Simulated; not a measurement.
# MgV2O6 (C2/m): the host for defect calculations

Aim: the runs on the perfect crystal MgV2O6 (C2/m) that a defect calculation needs first.

Main program and level: unnamed code; plane-wave PAW DFT, PBEsol; relaxation of the host's cell and atoms, in the first sound run; inputs show where later runs differ.

## (1) Set-up

Symmetry: C2/m, No. 12, monoclinic system. Conventional cell: a = 9.767 Å, b = 3.535 Å, c = 7.055 Å, α = 90.00°, β = 106.12°, γ = 90.00°. Nearest to Mg lie 6 O at 2.03 to 2.22 Å. Nearest to V lie 5 O at 1.68 to 2.10 Å. O has 3 V at 1.88 to 2.10 Å nearest. O has 1 V at 1.68 Å and 1 Mg at 2.03 Å nearest. Nearest to O lie 1 V at 1.70 Å and 2 Mg at 2.22 Å. Farther neighbours and most contacts between anions are not listed.

## (2) Host cell relaxation

Cell and atoms are relaxed together, until forces and stress fall under their thresholds.

Contents of cell/input.yaml:

```yaml
crystal:
  lattice:
    - [4.883666, -1.767657, 0.0]
    - [4.883666, 1.767657, 0.0]
    - [-1.958528, 0.0, 6.77819]
  atoms:
    - { symbol: Mg, position: [0.0, 0.0, 0.5] }
    - { symbol: V, position: [0.778655, 0.778655, 0.823387] }
    - { symbol: V, position: [0.221345, 0.221345, 0.176613] }
    - { symbol: O, position: [0.286941, 0.286941, 0.917388] }
    - { symbol: O, position: [0.713059, 0.713059, 0.082612] }
    - { symbol: O, position: [0.076185, 0.076185, 0.259563] }
    - { symbol: O, position: [0.633129, 0.633129, 0.62314] }
    - { symbol: O, position: [0.923815, 0.923815, 0.740437] }
    - { symbol: O, position: [0.366871, 0.366871, 0.37686] }
basis:
  ecutwfc: 420
  xc_grid: 2
hamiltonian:
  xc: pbesol
kpoints:
  mp_grid: { grid: [8, 8, 4] }
scf:
  occupations: { method: fixed }
  max_iter: 100
relax:
  f_tol: 0.005
  max_steps: 60
  cell: {}
output:
  forces: true
  stress: true
checkpoint:
  write: "../cell.run"
  compress: false
  write_wavefunctions: false
  write_every: 100000
```

Run with:

```bash
dft run input.yaml --threads 8 --pin off --max-ram 17899MiB --backend cpu --events-out ev --progress --plain --runs-dir out
```

Numbers of over 12 decimals in the logs are rounded to 6 here.

The log of the run:

```text
[... repeated set-up lines and file paths are left out, and long positions are rounded to six places ...]
Engine: dft, aarch64-unknown-linux-gnu
Pseudopotentials: kind: paw
Pseudopotential: Mg, paw, valence charge 10, recommended cutoff 420 eV (normal), Mg.paw
Pseudopotential: V, paw, valence charge 13, recommended cutoff 420 eV (normal), V.paw
Pseudopotential: O, paw, valence charge 6, recommended cutoff 420 eV (normal), O.paw
Functional definition: PBEsol
  exchange = pbesol_x
  correlation = pbesol_c
Crystal: 9 atoms, lattice volume = 117.027 Å³
Basis set: ecut = 420 eV, 2285 PW (Γ), exchange–correlation on 72×72×96 points (8 copies of the dense FFT grid, shifted against one another)
Bands: 45, of which v1, the nominal top of the filled ones, is band 36 counted from 1 (35 counted from 0)
Symmetry: 4 space group operations
Space group: C2/m (ITA 12), of the structure as read, at distance tolerance 4.9e-5 Å
k-points: 78 of 256
Non-local potential: Mg, projectors of the file, l = 0: 3, l = 1: 2, l = 2: 1
Non-local potential: V, projectors of the file, l = 0: 3, l = 1: 2, l = 2: 3, l = 3: 1
Non-local potential: O, projectors of the file, l = 0: 2, l = 1: 2, l = 2: 1
PAW form: soft (Blöchl's): semilocal exchange-correlation on the pseudo side does not see the compensation charge
PAW frozen core: Mg, regenerated for the run's functional, and the local potential with it (the file was generated under x = pbe(κ = 0.804, μ = 0.219515), c = pbe(β = 0.066725))
PAW frozen core: V, regenerated for the run's functional, and the local potential with it (the file was generated under x = pbe(κ = 0.804, μ = 0.219515), c = pbe(β = 0.066725))
PAW frozen core: O, regenerated for the run's functional, and the local potential with it (the file was generated under x = pbe(κ = 0.804, μ = 0.219515), c = pbe(β = 0.066725))
PAW one-centre angular grid: Mg, 110 points (default); XC on 64 Gauss nodes
PAW one-centre angular grid: V, 590 points (default); XC on 64 Gauss nodes
PAW one-centre angular grid: O, 110 points (default); XC on 64 Gauss nodes
Initial density: superposition of atomic densities (neutral atoms: chi_scale 0, normalization atom), corrected by the library's trained network
Initial wavefunctions: pseudopotential atomic-orbital guess
Functional: x = pbesol(κ = 0.804, μ = 0.123457), c = pbesol(β = 0.046)
SCF iter   1: F=—  HF=-11054.635739 eV  |F-HF|=—  |Δ(HF+E_count)|=         —  Δρ=1.82e-2  dr2=3.86e-1  ethr=1.77e-3  ⟨swp⟩=4.5  Hψ=12218  notcnv=0  defer=327
preconditioner: auto → Resta (q_TF=auto, 2.516 Å⁻¹)  ε∞=7.2  [insulator: Δε(μ)=2.375 eV  Ē_g=9.567 eV  n_scr=24 (ndim 8)  ℏωp=23.8 eV  f_vac=0.145  ε∞_Penn≈7.2]
SCF iter   2: F=—  HF=-11054.630276 eV  |F-HF|=—  |Δ(HF+E_count)|=   5.46e-3  Δρ=1.88e-2  dr2=4.72e-1  ethr=5.36e-4  ⟨swp⟩=2.1  Hψ=5630  notcnv=0  defer=501
SCF iter   3: F=—  HF=-11054.577709 eV  |F-HF|=—  |Δ(HF+E_count)|=   5.26e-2  Δρ=3.41e-3  dr2=1.01e-2  ethr=5.36e-4  ⟨swp⟩=2.0  Hψ=4878  notcnv=0  defer=488
SCF iter   4: F=—  HF=-11054.576012 eV  |F-HF|=—  |Δ(HF+E_count)|=   1.70e-3  Δρ=1.12e-3  dr2=1.56e-3  ethr=1.40e-5  ⟨swp⟩=2.0  Hψ=5057  notcnv=0  defer=468
automatic band count: iteration 4 solves 44 bands in place of 45: the levels show a gap, and the empty bands left out lie too high to hold charge; the band table lists the bands solved (type scf.n_extra_bands for more)
SCF iter   5: F=—  HF=-11054.576010 eV  |F-HF|=—  |Δ(HF+E_count)|=   2.50e-6  Δρ=5.88e-4  dr2=3.26e-4  ethr=2.17e-6  ⟨swp⟩=2.0  Hψ=4340  notcnv=0  defer=343
SCF iter   6: F=—  HF=-11054.576097 eV  |F-HF|=—  |Δ(HF+E_count)|=   8.70e-5  Δρ=1.38e-4  dr2=2.89e-5  ethr=4.53e-7  ⟨swp⟩=2.0  Hψ=4719  notcnv=0  defer=417
SCF iter   7: F=—  HF=-11054.576064 eV  |F-HF|=—  |Δ(HF+E_count)|=   3.28e-5  Δρ=1.42e-4  dr2=2.24e-5  ethr=4.02e-8  ⟨swp⟩=2.0  Hψ=5288  notcnv=0  defer=110
SCF iter   8: F=—  HF=-11054.576064 eV  |F-HF|=—  |Δ(HF+E_count)|=   3.04e-7  Δρ=5.00e-5  dr2=3.75e-6  ethr=3.11e-8  ⟨swp⟩=2.0  Hψ=5186  notcnv=0  defer=110
SCF iter   9: F=—  HF=-11054.576064 eV  |F-HF|=—  |Δ(HF+E_count)|=   2.71e-7  Δρ=1.53e-5  dr2=3.04e-7  ethr=5.21e-9  ⟨swp⟩=2.1  Hψ=4480  notcnv=0  defer=110
SCF iter  10: F=-11054.576064 eV  HF=-11054.576064 eV  |F-HF|=7.52e-9  |Δ(HF+E_count)|=   1.40e-7  Δρ=3.07e-6  dr2=1.73e-8  ethr=1.39e-10  ⟨swp⟩=4.0  Hψ=11225  notcnv=0
SCF 1 converged in 10 iterations: F = -11054.576064 eV  dr2 = 1.73e-8
  greatest PAW one-centre occupation: 1.000 electrons in one spin orbital (limit 2), on the Mg atom at site 0 (counted from 0), in its partial waves of l = 0
relax step   1: F+E_penalty+E_count = -11054.57606394 eV  Δ(F+E_penalty+E_count) = +0.000e0 eV  max|allowed force component| = 1.221e0 eV/Å  Δτ_max = 0.0000 Å  P = -8.741 GPa  Ω = 117.027 Å³  (10 SCF iters, dr2 threshold 1.00e-7 eV, accepted)
[... the SCF cycles and remarks between the steps are left out from here to the last step ...]
relax step   2: F+E_penalty+E_count = -11054.74774922 eV  Δ(F+E_penalty+E_count) = -1.717e-1 eV  max|allowed force component| = 4.702e-1 eV/Å  Δτ_max = 0.0152 Å  P = -3.425 GPa  Ω = 113.314 Å³  energy of the carried Pulay correction = +1.546e-2 eV  (9 SCF iters, dr2 threshold 9.00e-7 eV, accepted)
relax step   3: F+E_penalty+E_count = -11054.78367626 eV  Δ(F+E_penalty+E_count) = -3.593e-2 eV  max|allowed force component| = 4.940e-2 eV/Å  Δτ_max = 0.0114 Å  P = +0.294 GPa  Ω = 110.906 Å³  energy of the carried Pulay correction = +2.576e-2 eV  (8 SCF iters, dr2 threshold 9.00e-7 eV, accepted)
relax step   4: F+E_penalty+E_count = -11054.78604729 eV  Δ(F+E_penalty+E_count) = -2.371e-3 eV  max|allowed force component| = 3.239e-2 eV/Å  Δτ_max = 0.0173 Å  P = +0.034 GPa  Ω = 110.767 Å³  energy of the carried Pulay correction = +2.636e-2 eV  (7 SCF iters, dr2 threshold 3.83e-7 eV, accepted)
relax step   5: F+E_penalty+E_count = -11054.78956850 eV  Δ(F+E_penalty+E_count) = -3.521e-3 eV  max|allowed force component| = 3.898e-2 eV/Å  Δτ_max = 0.0341 Å  P = -0.222 GPa  Ω = 110.324 Å³  energy of the carried Pulay correction = +2.828e-2 eV  (8 SCF iters, dr2 threshold 1.26e-7 eV, accepted)
relax step   6: F+E_penalty+E_count = -11054.79011240 eV  Δ(F+E_penalty+E_count) = -5.439e-4 eV  max|allowed force component| = 3.417e-2 eV/Å  Δτ_max = 0.0245 Å  P = -0.078 GPa  Ω = 110.561 Å³  energy of the carried Pulay correction = +2.725e-2 eV  (7 SCF iters, dr2 threshold 5.00e-7 eV, accepted)
[...]
relax step  25: F+E_penalty+E_count = -11054.78536111 eV  Δ(F+E_penalty+E_count) = -3.927e-4 eV  max|allowed force component| = 1.116e-2 eV/Å  Δτ_max = 0.0032 Å  P = +0.013 GPa  Ω = 117.588 Å³  energy of the carried Pulay correction = -4.868e-3 eV  (7 SCF iters, dr2 threshold 1.84e-8 eV, accepted)
relax step  26: F+E_penalty+E_count = -11054.78528537 eV  Δ(F+E_penalty+E_count) = +7.574e-5 eV  max|allowed force component| = 3.167e-3 eV/Å  Δτ_max = 0.0012 Å  P = +0.002 GPa  Ω = 117.609 Å³  energy of the carried Pulay correction = -4.962e-3 eV  (7 SCF iters, dr2 threshold 7.79e-9 eV, accepted)
relax step  27: F+E_penalty+E_count = -11054.79138225 eV  Δ(F+E_penalty+E_count) = -6.097e-3 eV  max|allowed force component| = 2.707e-3 eV/Å  Δτ_max = 0.0000 Å  P = +0.034 GPa  Ω = 117.609 Å³  stress off target by 1.58e-1 GPa  SCF on the basis re-selected at this cell (its energy is not comparable with the rows above)  (8 SCF iters)
relax step  28: F+E_penalty+E_count = -11054.79018659 eV  Δ(F+E_penalty+E_count) = +1.196e-3 eV  max|allowed force component| = 2.929e-2 eV/Å  Δτ_max = 0.0442 Å  P = +0.083 GPa  Ω = 118.026 Å³  energy of the carried Pulay correction = -1.757e-3 eV  (9 SCF iters, dr2 threshold 6.26e-8 eV, accepted)
relax step  29: F+E_penalty+E_count = -11054.78981505 eV  Δ(F+E_penalty+E_count) = +3.715e-4 eV  max|allowed force component| = 3.420e-2 eV/Å  Δτ_max = 0.0033 Å  P = -0.103 GPa  Ω = 118.128 Å³  energy of the carried Pulay correction = -2.181e-3 eV  (8 SCF iters, dr2 threshold 5.36e-8 eV, accepted)
relax step  30: F+E_penalty+E_count = -11054.79003681 eV  Δ(F+E_penalty+E_count) = -2.218e-4 eV  max|allowed force component| = 6.850e-3 eV/Å  Δτ_max = 0.0035 Å  P = +0.013 GPa  Ω = 118.091 Å³  energy of the carried Pulay correction = -2.022e-3 eV  (7 SCF iters, dr2 threshold 7.31e-8 eV, accepted)
relax step  31: F+E_penalty+E_count = -11054.78994253 eV  Δ(F+E_penalty+E_count) = +9.427e-5 eV  max|allowed force component| = 1.372e-3 eV/Å  Δτ_max = 0.0013 Å  P = +0.000 GPa  Ω = 118.114 Å³  energy of the carried Pulay correction = -2.121e-3 eV  (7 SCF iters, dr2 threshold 2.93e-9 eV, accepted)
relax step  32: F+E_penalty+E_count = -11054.79232594 eV  Δ(F+E_penalty+E_count) = -2.383e-3 eV  max|allowed force component| = 1.413e-3 eV/Å  Δτ_max = 0.0000 Å  P = +0.010 GPa  Ω = 118.114 Å³  stress off target by 9.10e-2 GPa  SCF on the basis re-selected at this cell (its energy is not comparable with the rows above)  (7 SCF iters)
relax step  33: F+E_penalty+E_count = -11054.79197141 eV  Δ(F+E_penalty+E_count) = +3.545e-4 eV  max|allowed force component| = 8.021e-3 eV/Å  Δτ_max = 0.0127 Å  P = +0.038 GPa  Ω = 118.232 Å³  energy of the carried Pulay correction = -4.996e-4 eV  (9 SCF iters, dr2 threshold 2.07e-8 eV, accepted)
relax step  34: F+E_penalty+E_count = -11054.79149872 eV  Δ(F+E_penalty+E_count) = +4.727e-4 eV  max|allowed force component| = 1.699e-2 eV/Å  Δτ_max = 0.0087 Å  P = -0.017 GPa  Ω = 118.352 Å³  energy of the carried Pulay correction = -9.955e-4 eV  (8 SCF iters, dr2 threshold 2.57e-8 eV, accepted)
relax step  35: F+E_penalty+E_count = -11054.79156189 eV  Δ(F+E_penalty+E_count) = -6.317e-5 eV  max|allowed force component| = 1.884e-3 eV/Å  Δτ_max = 0.0021 Å  P = +0.002 GPa  Ω = 118.342 Å³  energy of the carried Pulay correction = -9.516e-4 eV  (7 SCF iters, dr2 threshold 1.81e-8 eV, accepted)
iter 1 solved again at ethr=1.04e-8 eV; its pass at ethr=3.10e-3 eV (dr2=7.50e-6 eV) is discarded
SCF iter   1: F=—  HF=-11054.792537 eV  |F-HF|=—  |Δ(HF+E_count)|=         —  Δρ=7.03e-5  dr2=3.29e-7  ethr=1.04e-8  ⟨swp⟩=4.1  Hψ=22166  notcnv=0  defer=546
SCF iter   2: F=—  HF=-11054.792660 eV  |F-HF|=—  |Δ(HF+E_count)|=   1.23e-4  Δρ=3.57e-5  dr2=9.61e-8  ethr=4.57e-10  ⟨swp⟩=2.0  Hψ=6043  notcnv=0  defer=245
SCF iter   3: F=—  HF=-11054.792693 eV  |F-HF|=—  |Δ(HF+E_count)|=   3.31e-5  Δρ=1.37e-5  dr2=2.08e-7  ethr=1.34e-10  ⟨swp⟩=2.0  Hψ=5185  notcnv=0  defer=245
SCF iter   4: F=—  HF=-11054.792694 eV  |F-HF|=—  |Δ(HF+E_count)|=   7.70e-7  Δρ=2.81e-6  dr2=6.16e-9  ethr=1.34e-10  ⟨swp⟩=2.1  Hψ=4624  notcnv=0  defer=245
SCF iter   5: F=—  HF=-11054.792694 eV  |F-HF|=—  |Δ(HF+E_count)|=   7.24e-8  Δρ=5.29e-7  dr2=3.13e-10  ethr=8.55e-12  ⟨swp⟩=2.0  Hψ=4315  notcnv=0  defer=245
SCF iter   6: F=—  HF=-11054.792694 eV  |F-HF|=—  |Δ(HF+E_count)|=  4.00e-10  Δρ=3.03e-7  dr2=1.42e-10  ethr=1.00e-12  ⟨swp⟩=4.0  Hψ=11653  notcnv=0
SCF iter   7: F=-11054.792694 eV  HF=-11054.792694 eV  |F-HF|=2.00e-11  |Δ(HF+E_count)|=  2.91e-10  Δρ=9.37e-8  dr2=1.47e-11  ethr=1.00e-12  ⟨swp⟩=4.0  Hψ=10841  notcnv=0
SCF 36 converged in 7 iterations: F = -11054.792694 eV  dr2 = 1.47e-11
relax step  36: F+E_penalty+E_count = -11054.79269395 eV  Δ(F+E_penalty+E_count) = -1.132e-3 eV  max|allowed force component| = 1.931e-3 eV/Å  Δτ_max = 0.0000 Å  P = +0.005 GPa  Ω = 118.342 Å³  stress off target by 4.33e-2 GPa  SCF on the basis re-selected at this cell (its energy is not comparable with the rows above)  (7 SCF iters)
basis re-selected at this cell: Δ(F+E_penalty+E_count) = -1.132e-3 eV, ΔP = +0.003 GPa vs the last step (what re-selecting the basis moved, of the pressure what is left beyond the Pulay correction that the steps carried, after the strain that the cell walked [...]
SCF converged after 7 iterations
Free energy (F): -11054.792694 eV
Harris-Foulkes:  -11054.792694 eV  (|F-HF|=2.00e-11)
Internal energy: -11054.792694 eV  (E = F + TS)
E sigma→0 (E₀):  -11054.792694 eV
Fermi energy:    4.069233 eV
--- Per-component energies (eV) ---
  E_band       = -1079.554670
  E_kinetic    = 1796.351206
  E_local      = -7805.331946  (includes V_loc(G=0)·N_el)
  E_nonlocal   = 286.201750
  E_hartree    = 3096.990547
  E_xc         = -723.048132
  E_vxc        = -925.333309  (∫ρ·V_xc dr)
  E_paw        = -3361.601816  (= ΣΔE_a)
  E_vpaw       = -625.438621  (= ΣTr[D̂ρ^β])
  E_aug_tail   = 0.015088  (compensation charges beyond the density's cutoff)
  E_ewald      = -4344.939338
  E_core_change = 0.569948  (= ΣΔE_core)
  E_smearing   = -0.000000  (= −TS)
  E_closure    = 0.000000  (closes the sum)
  Σ components = -11054.792694   (vs F -11054.792694, Δ=0.00e0)
--- Forces (eV/Å), atoms counted from 1 ---
  atom   1  Mg    -0.00000000     0.00000000     0.00000000
  atom   2  V     -0.00023107    -0.00000000     0.00150774
  atom   3  V      0.00023107     0.00000000    -0.00150774
  atom   4  O      0.00011224     0.00000000     0.00193132
  atom   5  O     -0.00011224    -0.00000000    -0.00193132
  atom   6  O     -0.00128759     0.00000000     0.00152122
  atom   7  O     -0.00075511    -0.00000000    -0.00037921
  atom   8  O      0.00128759    -0.00000000    -0.00152122
  atom   9  O      0.00075511     0.00000000     0.00037921
  max |Σ_I F_I| component: 2.17e-19 eV/Å
--- Stress (GPa, compression-positive) ---
        0.021283      -0.000000       0.027188
       -0.000000      -0.016569       0.000000
        0.027188       0.000000       0.009691
  P = ⅓ Tr σ = 0.0048 GPa (0.048 kbar)
--- Relaxed structure (31 steps of the walk, 30 accepted, 5 SCFs on fresh bases) ---
  F+E_penalty+E_count = -11054.79269395 eV   max|allowed force component| = 1.931e-3 eV/Å   (the final SCF, on the basis selected at the relaxed cell)
  cell:  # Å, volume = 118.3421 Å³
    - [4.923638, -1.733792, 0.342585]
    - [4.923638, 1.733792, 0.342585]
    - [-1.499074, 0.0, 6.827174]
  atoms:
    - { symbol: Mg, position: [0.0, 0.0, 0.5] }
    - { symbol: V, position: [0.744837, 0.744837, 0.810132] }
    - { symbol: V, position: [0.255163, 0.255163, 0.189868] }
    - { symbol: O, position: [0.222789, 0.222789, 0.893614] }
    - { symbol: O, position: [0.777211, 0.777211, 0.106386] }
    - { symbol: O, position: [0.111520, 0.111520, 0.278687] }
    - { symbol: O, position: [0.615071, 0.615071, 0.625594] }
    - { symbol: O, position: [0.888480, 0.888480, 0.721313] }
    - { symbol: O, position: [0.384929, 0.384929, 0.374406] }
```

Wall time 93 s (8 threads of Arm Neoverse V2, shared host); peak memory 0.8 GiB; 12 min of CPU time.

Relaxation path (22 of 36):

| step | energy less that of the first step (eV) | largest force component (eV/Å) | pressure (GPa) | volume (Å³) |
| --- | --- | --- | --- | --- |
| 1 | 0.0000 | 1.2207 | -8.74 | 117.03 |
| 3 | -0.2076 | 0.0494 | 0.29 | 110.91 |
| 4 | -0.2100 | 0.0324 | 0.03 | 110.77 |
| 6 | -0.2140 | 0.0342 | -0.08 | 110.56 |
| 8 | -0.2064 | 0.1024 | 0.05 | 113.94 |
| 9 | -0.2033 | 0.0648 | -0.03 | 115.30 |
| 11 | -0.2054 | 0.0251 | 0.01 | 115.02 |
| 13 | -0.2051 | 0.0096 | -0.02 | 115.13 |
| 14 | -0.2050 | 0.0039 | 0.01 | 115.17 |
| 16 | -0.2033 | 0.1152 | -0.22 | 116.07 |
| 18 | -0.2040 | 0.0132 | -0.02 | 116.40 |
| 19 | -0.2037 | 0.0105 | -0.04 | 116.48 |
| 21 | -0.2121 | 0.0023 | 0.12 | 116.46 |
| 23 | -0.2095 | 0.0366 | -0.09 | 117.49 |
| 24 | -0.2089 | 0.0130 | -0.03 | 117.66 |
| 26 | -0.2092 | 0.0032 | 0.00 | 117.61 |
| 28 | -0.2141 | 0.0293 | 0.08 | 118.03 |
| 29 | -0.2138 | 0.0342 | -0.10 | 118.13 |
| 31 | -0.2139 | 0.0014 | 0.00 | 118.11 |
| 33 | -0.2159 | 0.0080 | 0.04 | 118.23 |
| 34 | -0.2154 | 0.0170 | -0.02 | 118.35 |
| 36* | -0.2166 | 0.0019 | 0.00 | 118.34 |

Relaxation steps marked * repeat the geometry before them on a plane-wave basis chosen anew for their cell, so energy and pressure can jump there. Other such steps can lie between the rows shown. The log counts 5 steps on a newly chosen plane-wave basis, not all of them marked here; energy and pressure can jump at such steps. Relaxation step 10 was tried and not accepted.

Forces are held to the 4 operations that the run works with; a distortion that breaks them can't arise in this run.

| cell as run | before | after | change |
| --- | --- | --- | --- |
| a (Å) | 5.194 | 5.231 | +0.7 % |
| b (Å) | 5.194 | 5.231 | +0.7 % |
| c (Å) | 7.055 | 6.990 | -0.9 % |
| α (°) | 105.13 | 97.93 | -6.9 % |
| β (°) | 105.13 | 97.93 | -6.9 % |
| γ (°) | 39.80 | 38.71 | -2.7 % |
| volume (Å³/atom) | 13.00 | 13.15 | +1.1 % |

The atoms that moved most (Å, as changes of fractional coordinates times the final cell):

| atom | dx | dy | dz | length |
| --- | --- | --- | --- | --- |
| O4 | -0.596 | 0.000 | -0.206 | 0.631 |
| O5 | 0.596 | 0.000 | 0.206 | 0.631 |
| O8 | -0.319 | 0.000 | -0.155 | 0.355 |
| O6 | 0.319 | 0.000 | 0.155 | 0.355 |
| V2 | -0.313 | 0.000 | -0.114 | 0.333 |
| V3 | 0.313 | 0.000 | 0.114 | 0.333 |
| O9 | 0.182 | 0.000 | -0.004 | 0.182 |
| O7 | -0.182 | 0.000 | 0.004 | 0.182 |

Numbers from this step:

| Quantity | Value |
| --- | --- |
| pressure | 0.004802 GPa |

The relaxation ends with a largest force component of 0.0019 eV/Å and a pressure of 0.00 GPa.

(Part 1 of 3 ends here.)

[Logs are printed without paths, hosts, clocks, repeated set-up lines and the standing remarks that a program may print on its own settings, such as how far it seeks lower states.]

[Hosts, paths, dates, database ids (printed as entryN), source tags and the programs' standing remarks are cut or masked in the printed files.]

[Runs of the host that timed out are not shown.]

[For some hosts the program warned that the k-mesh of the response run may be too coarse for force constants and the static dielectric constant; such warnings are not always shown.]
